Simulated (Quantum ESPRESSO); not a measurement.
**Magnetic state of BaFeO3 from several starts**

Does BaFeO3 prefer parallel or opposed moments, or none?

Main program and level: Quantum ESPRESSO 7.5; PBE with U = 4.5 eV on Fe d (ortho-atomic projectors); plane waves with GBRV 1.5 PBE potentials, no spin-orbit coupling.

### Step 1. The starting structure

Symmetry: Pm-3m, No. 221, cubic system. Conventional cell: a = 3.952 Å, b = 3.952 Å, c = 3.952 Å, α = 90.00°, β = 90.00°, γ = 90.00°. Nearest to Ba lie 12 O at 2.79 Å. Nearest to Fe lie 6 O at 1.98 Å. Nearest to O lie 2 Fe at 1.98 Å and 4 Ba at 2.79 Å. Farther neighbours and most contacts between anions are not listed.

The cell comes from Materials Project 2023-11-01, a database of computed structures, and need not be the stable phase.

### Step 2. Run 1 (ferro +)

The signs are those of the starting moments on the seeded atoms, the atoms that are given a moment.

Contents of pw.in:

```
&CONTROL
  calculation = 'scf'
  prefix = 'pwscf'
  outdir = './tmp'
  pseudo_dir = './pseudo'
  disk_io = 'nowf'
/
&SYSTEM
  ibrav = 0
  celldm(1) = 8
  nat = 5
  ntyp = 3
  ecutwfc = 40
  ecutrho = 280
  nbnd = 33
  occupations = 'smearing'
  smearing = 'fd'
  degauss = 0.00367493
  nspin = 2
  starting_magnetization(1) = 0
  starting_magnetization(2) = 0.25
  starting_magnetization(3) = 0
/
&ELECTRONS
  conv_thr = 1d-08
  electron_maxstep = 150
  mixing_beta = 0.3
/
ATOMIC_SPECIES
Ba    137.3270 ba_pbe_v1.uspp.F.UPF
Fe     55.8450 fe_pbe_v1.5.uspp.F.UPF
O      15.9990 o_pbe_v1.2.uspp.F.UPF
CELL_PARAMETERS alat
   0.9334223469669    0.0000000000000    0.0000000000000
   0.0000000000000    0.9334223469669    0.0000000000000
   0.0000000000000    0.0000000000000    0.9334223469669
ATOMIC_POSITIONS crystal
Ba      0.0000000000    0.0000000000    0.0000000000
Fe      0.5000000000    0.5000000000    0.5000000000
O       0.0000000000    0.5000000000    0.5000000000
O       0.5000000000    0.0000000000    0.5000000000
O       0.5000000000    0.5000000000    0.0000000000
K_POINTS automatic
6 6 6 0 0 0
HUBBARD {ortho-atomic}
U Fe-3d 4.5000
```

Launch:

```
> OMP_NUM_THREADS=1 mpirun -n 4 pw.x -nk 4 -in pw.in > pw.out
```

The program printed:

```text
Program PWSCF v.7.5 starts

     Message from routine setup:
     using ibrav=0 with symmetry is DISCOURAGED, use correct ibrav instead

     K-points division:     npool     =       4
     Subspace diagonalization in iterative solution of the eigenvalue problem:

     G-vector sticks info
     --------------------
     sticks:   dense  smooth     PW     G-vecs:    dense   smooth      PW
     Sum        1237     709    221                32987    14147    2517

     Using Slab Decomposition

     bravais-lattice index     =            0
     lattice parameter (alat)  =       8.0000  a.u.
     unit-cell volume          =     416.3941 (a.u.)^3
     number of atoms/cell      =            5
     number of atomic types    =            3
     number of electrons       =        44.00
     number of Kohn-Sham states=           33
     kinetic-energy cutoff     =      40.0000  Ry
     charge density cutoff     =     280.0000  Ry
     scf convergence threshold =      1.0E-08
     mixing beta               =       0.3000
     number of iterations used =            8  plain     mixing
     Exchange-correlation= SLA  PW   PBE  PBE
                           (   1   4   3   4   0   0   0)
     Hubbard projectors: ortho-atomic
     Hubbard parameters of DFT+U (Dudarev formulation) in eV:
     U(Fe-3d) =  4.5000

     Internal variables: lda_plus_u =T, lda_plus_u_kind = 0

     Internal variables: orbital_resolved =F, hub_pot_fix =F, apply_U = F

     celldm(1)=   8.000000  celldm(2)=   0.000000  celldm(3)=   0.000000
     celldm(4)=   0.000000  celldm(5)=   0.000000  celldm(6)=   0.000000

     crystal axes: (cart. coord. in units of alat)
               a(1) = (   0.933422   0.000000   0.000000 )
               a(2) = (   0.000000   0.933422   0.000000 )
               a(3) = (   0.000000   0.000000   0.933422 )

     reciprocal axes: (cart. coord. in units 2 pi/alat)
               b(1) = (  1.071326  0.000000  0.000000 )
               b(2) = (  0.000000  1.071326  0.000000 )
               b(3) = (  0.000000  0.000000  1.071326 )

     PseudoPot. # 1 for Ba read from file:
     ba_pbe_v1.uspp.F.UPF
     Pseudo is Ultrasoft + core correction, Zval = 10.0
     Generated by new atomic code, or converted to UPF format
     Using radial grid of  907 points,  7 beta functions with:
                l(1) =   0
                l(2) =   0
                l(3) =   1
                l(4) =   1
                l(5) =   2
                l(6) =   2
                l(7) =   3
     Q(r) pseudized with  6 coefficients,  rinner =    1.700   1.700   1.700
                                                       1.700   1.700   1.700
                                                       1.700

     PseudoPot. # 2 for Fe read from file:
     fe_pbe_v1.5.uspp.F.UPF
     Pseudo is Ultrasoft + core correction, Zval = 16.0
     Generated by new atomic code, or converted to UPF format
     Using radial grid of  861 points,  6 beta functions with:
                l(1) =   0
                l(2) =   0
                l(3) =   1
                l(4) =   1
                l(5) =   2
                l(6) =   2
     Q(r) pseudized with  8 coefficients,  rinner =    1.000   1.000   1.000
                                                       1.000   1.000

     PseudoPot. # 3 for O  read from file:
     o_pbe_v1.2.uspp.F.UPF
     Pseudo is Ultrasoft + core correction, Zval =  6.0
     Generated by new atomic code, or converted to UPF format
     Using radial grid of  737 points,  5 beta functions with:
                l(1) =   0
                l(2) =   0
                l(3) =   1
                l(4) =   1
                l(5) =   2
     Q(r) pseudized with  8 coefficients,  rinner =    0.900   0.900   0.900
                                                       0.900   0.900

     atomic species   valence    mass     pseudopotential
     Ba               10.00   137.32700     Ba( 1.00)
     Fe               16.00    55.84500     Fe( 1.00)
     O                 6.00    15.99900     O ( 1.00)

     Starting magnetic structure
     atomic species   magnetization
     Ba              0.000
     Fe              0.250
     O               0.000

     48 Sym. Ops., with inversion, found

   Cartesian axes

     site n.     atom                  positions (alat units)
         1        Ba     tau(   1) = (   0.0000000   0.0000000   0.0000000  )
         2        Fe     tau(   2) = (   0.4667112   0.4667112   0.4667112  )
         3        O      tau(   3) = (   0.0000000   0.4667112   0.4667112  )
         4        O      tau(   4) = (   0.4667112   0.0000000   0.4667112  )
         5        O      tau(   5) = (   0.4667112   0.4667112   0.0000000  )

     number of k points=    20  Fermi-Dirac smearing, width (Ry)=  0.0037
                       cart. coord. in units 2pi/alat
        k(    1) = (   0.0000000   0.0000000   0.0000000), wk =   0.0046296
        k(    2) = (   0.0000000   0.0000000   0.1785544), wk =   0.0277778
        k(    3) = (   0.0000000   0.0000000   0.3571088), wk =   0.0277778
        k(    4) = (   0.0000000   0.0000000  -0.5356632), wk =   0.0138889
        k(    5) = (   0.0000000   0.1785544   0.1785544), wk =   0.0555556
        [... 15 further k-points ...]

     Dense  grid:    32987 G-vectors     FFT dimensions: (  40,  40,  40)

     Smooth grid:    14147 G-vectors     FFT dimensions: (  32,  32,  32)

     Check: negative core charge=   -0.000020
     Generating pointlists ...
     new r_m :   0.2723 (alat units)  2.1781 (a.u.) for type    1
     new r_m :   0.1925 (alat units)  1.5401 (a.u.) for type    2
     new r_m :   0.1925 (alat units)  1.5401 (a.u.) for type    3

     Initial potential from superposition of free atoms

     starting charge      42.9850, renormalised to      44.0000

     negative rho (up, down):  4.817E-02 4.820E-02

     STARTING HUBBARD OCCUPATIONS:

     =================== HUBBARD OCCUPATIONS ===================
     ------------------------ ATOM    2 ------------------------
     Tr[ns(  2)] (up, down, total) =   5.00000  0.00000  5.00000
     Atomic magnetic moment for atom   2 =   5.00000
     [... lines left out ...]
     Number of occupied Hubbard levels =    5.0000

     Atomic wfc used for Hubbard projectors are orthogonalized

     Starting wfcs are   38 randomized atomic wfcs

     Self-consistent Calculation

     iteration #  1     ecut=    40.00 Ry     beta= 0.30
     Davidson diagonalization with overlap
     ethr =  1.00E-02,  avg # of iterations =  5.7

     =================== HUBBARD OCCUPATIONS ===================
     ------------------------ ATOM    2 ------------------------
     Tr[ns(  2)] (up, down, total) =   4.53371  0.36868  4.90240
     Atomic magnetic moment for atom   2 =   4.16503
     [... lines left out ...]
     Number of occupied Hubbard levels =    4.9024

     negative rho (up, down):  4.655E-02 4.656E-02

     total energy              =    -417.25171668 Ry
     estimated scf accuracy    <       1.27613380 Ry

     total magnetization       =     4.00 Bohr mag/cell
     absolute magnetization    =     4.45 Bohr mag/cell

     iteration #  2     ecut=    40.00 Ry     beta= 0.30
     Davidson diagonalization with overlap
     ethr =  2.90E-03,  avg # of iterations =  2.0

     negative rho (up, down):  4.588E-02 4.591E-02

     total energy              =    -417.40000145 Ry
     estimated scf accuracy    <       1.24029096 Ry

     total magnetization       =     3.90 Bohr mag/cell
     absolute magnetization    =     3.92 Bohr mag/cell

     iteration #  3     ecut=    40.00 Ry     beta= 0.30
     Davidson diagonalization with overlap
     ethr =  2.82E-03,  avg # of iterations =  1.1

     negative rho (up, down):  4.467E-02 4.473E-02

     total energy              =    -417.58363534 Ry
     estimated scf accuracy    <       0.10574515 Ry

     total magnetization       =     4.00 Bohr mag/cell
     absolute magnetization    =     4.36 Bohr mag/cell

     [... further iterations left out ...]

     iteration # 10     ecut=    40.00 Ry     beta= 0.30
     Davidson diagonalization with overlap
     ethr =  2.43E-08,  avg # of iterations =  1.2

     negative rho (up, down):  4.277E-02 4.283E-02

     total energy              =    -417.60225395 Ry
     estimated scf accuracy    <       0.00000031 Ry

     total magnetization       =     4.08 Bohr mag/cell
     absolute magnetization    =     4.38 Bohr mag/cell

     iteration # 11     ecut=    40.00 Ry     beta= 0.30
     Davidson diagonalization with overlap
     ethr =  7.11E-10,  avg # of iterations =  2.0

     negative rho (up, down):  4.277E-02 4.283E-02

     total energy              =    -417.60225416 Ry
     estimated scf accuracy    <       0.00000015 Ry

     total magnetization       =     4.08 Bohr mag/cell
     absolute magnetization    =     4.38 Bohr mag/cell

     iteration # 12     ecut=    40.00 Ry     beta= 0.30
     Davidson diagonalization with overlap
     ethr =  3.31E-10,  avg # of iterations =  1.0

     negative rho (up, down):  4.277E-02 4.283E-02

     total energy              =    -417.60225419 Ry
     estimated scf accuracy    <       0.00000005 Ry

     total magnetization       =     4.08 Bohr mag/cell
     absolute magnetization    =     4.38 Bohr mag/cell

     iteration # 13     ecut=    40.00 Ry     beta= 0.30
     Davidson diagonalization with overlap
     ethr =  1.12E-10,  avg # of iterations =  1.5

     negative rho (up, down):  4.277E-02 4.283E-02

     Magnetic moment per site  (integrated on atomic sphere of radius R)
     atom   1 (R=0.272)  charge=  6.8007  magn=  0.0066
     atom   2 (R=0.193)  charge= 12.9226  magn=  3.6243
     atom   3 (R=0.193)  charge=  5.3967  magn=  0.0396
     atom   4 (R=0.193)  charge=  5.3967  magn=  0.0396
     atom   5 (R=0.193)  charge=  5.3967  magn=  0.0396

     End of self-consistent calculation

     =================== HUBBARD OCCUPATIONS ===================
     ------------------------ ATOM    2 ------------------------
     Tr[ns(  2)] (up, down, total) =   4.80317  0.91127  5.71443
     Atomic magnetic moment for atom   2 =   3.89190
     [... lines left out ...]
     Number of occupied Hubbard levels =    5.7144

     [... lines left out ...]
     the Fermi energy is    10.6979 ev

!    total energy              =    -417.60225422 Ry
     estimated scf accuracy    <          2.3E-09 Ry
     smearing contrib. (-TS)   =      -0.00080343 Ry
     internal energy E=F+TS    =    -417.60145078 Ry

     The total energy is F=E-TS. E is the sum of the following terms:
     one-electron contribution =    -202.73843300 Ry
     hartree contribution      =     127.00572859 Ry
     xc contribution           =     -79.02012510 Ry
     ewald contribution        =    -262.99924106 Ry
     Hubbard energy            =       0.15061979 Ry

     total magnetization       =     4.08 Bohr mag/cell
     absolute magnetization    =     4.38 Bohr mag/cell

     convergence has been achieved in  13 iterations

=------------------------------------------------------------------------------=
   JOB DONE.
=------------------------------------------------------------------------------=
```

Elapsed: 21 s, on 4 MPI ranks of Intel Xeon Platinum 8375C at 2.90GHz (Ice Lake), shared host; peak memory 0.63 GiB.

Spin moment in the atom's sphere by atom:

```csv
atom,spin moment in the atom's sphere (μB)
Ba1,0.01
Fe2,3.62
O3,0.04
O4,0.04
O5,0.04
```

Numbers from this step:

```yaml
smearing_term_ts: 0.01093 eV
magnetization: 4.083 μB
absolute_magnetization: 4.379 μB
final_state: ferromagnetic
```

[end of part 1 of 3]

[Logs and program files are shortened in this print: banners, set-up blocks, solver, clock and traceback lines can be left out without a mark of their own.]

[Logs are printed without paths, hosts, clocks, repeated set-up lines and the standing remarks that a program may print on its own settings, such as how far it seeks lower states.]

[Hosts, paths, dates, database ids (printed as entryN), source tags and the programs' standing remarks are cut or masked in the printed files.]

[Where a cell is said to come from a database of computed structures, the database is the Materials Project.]
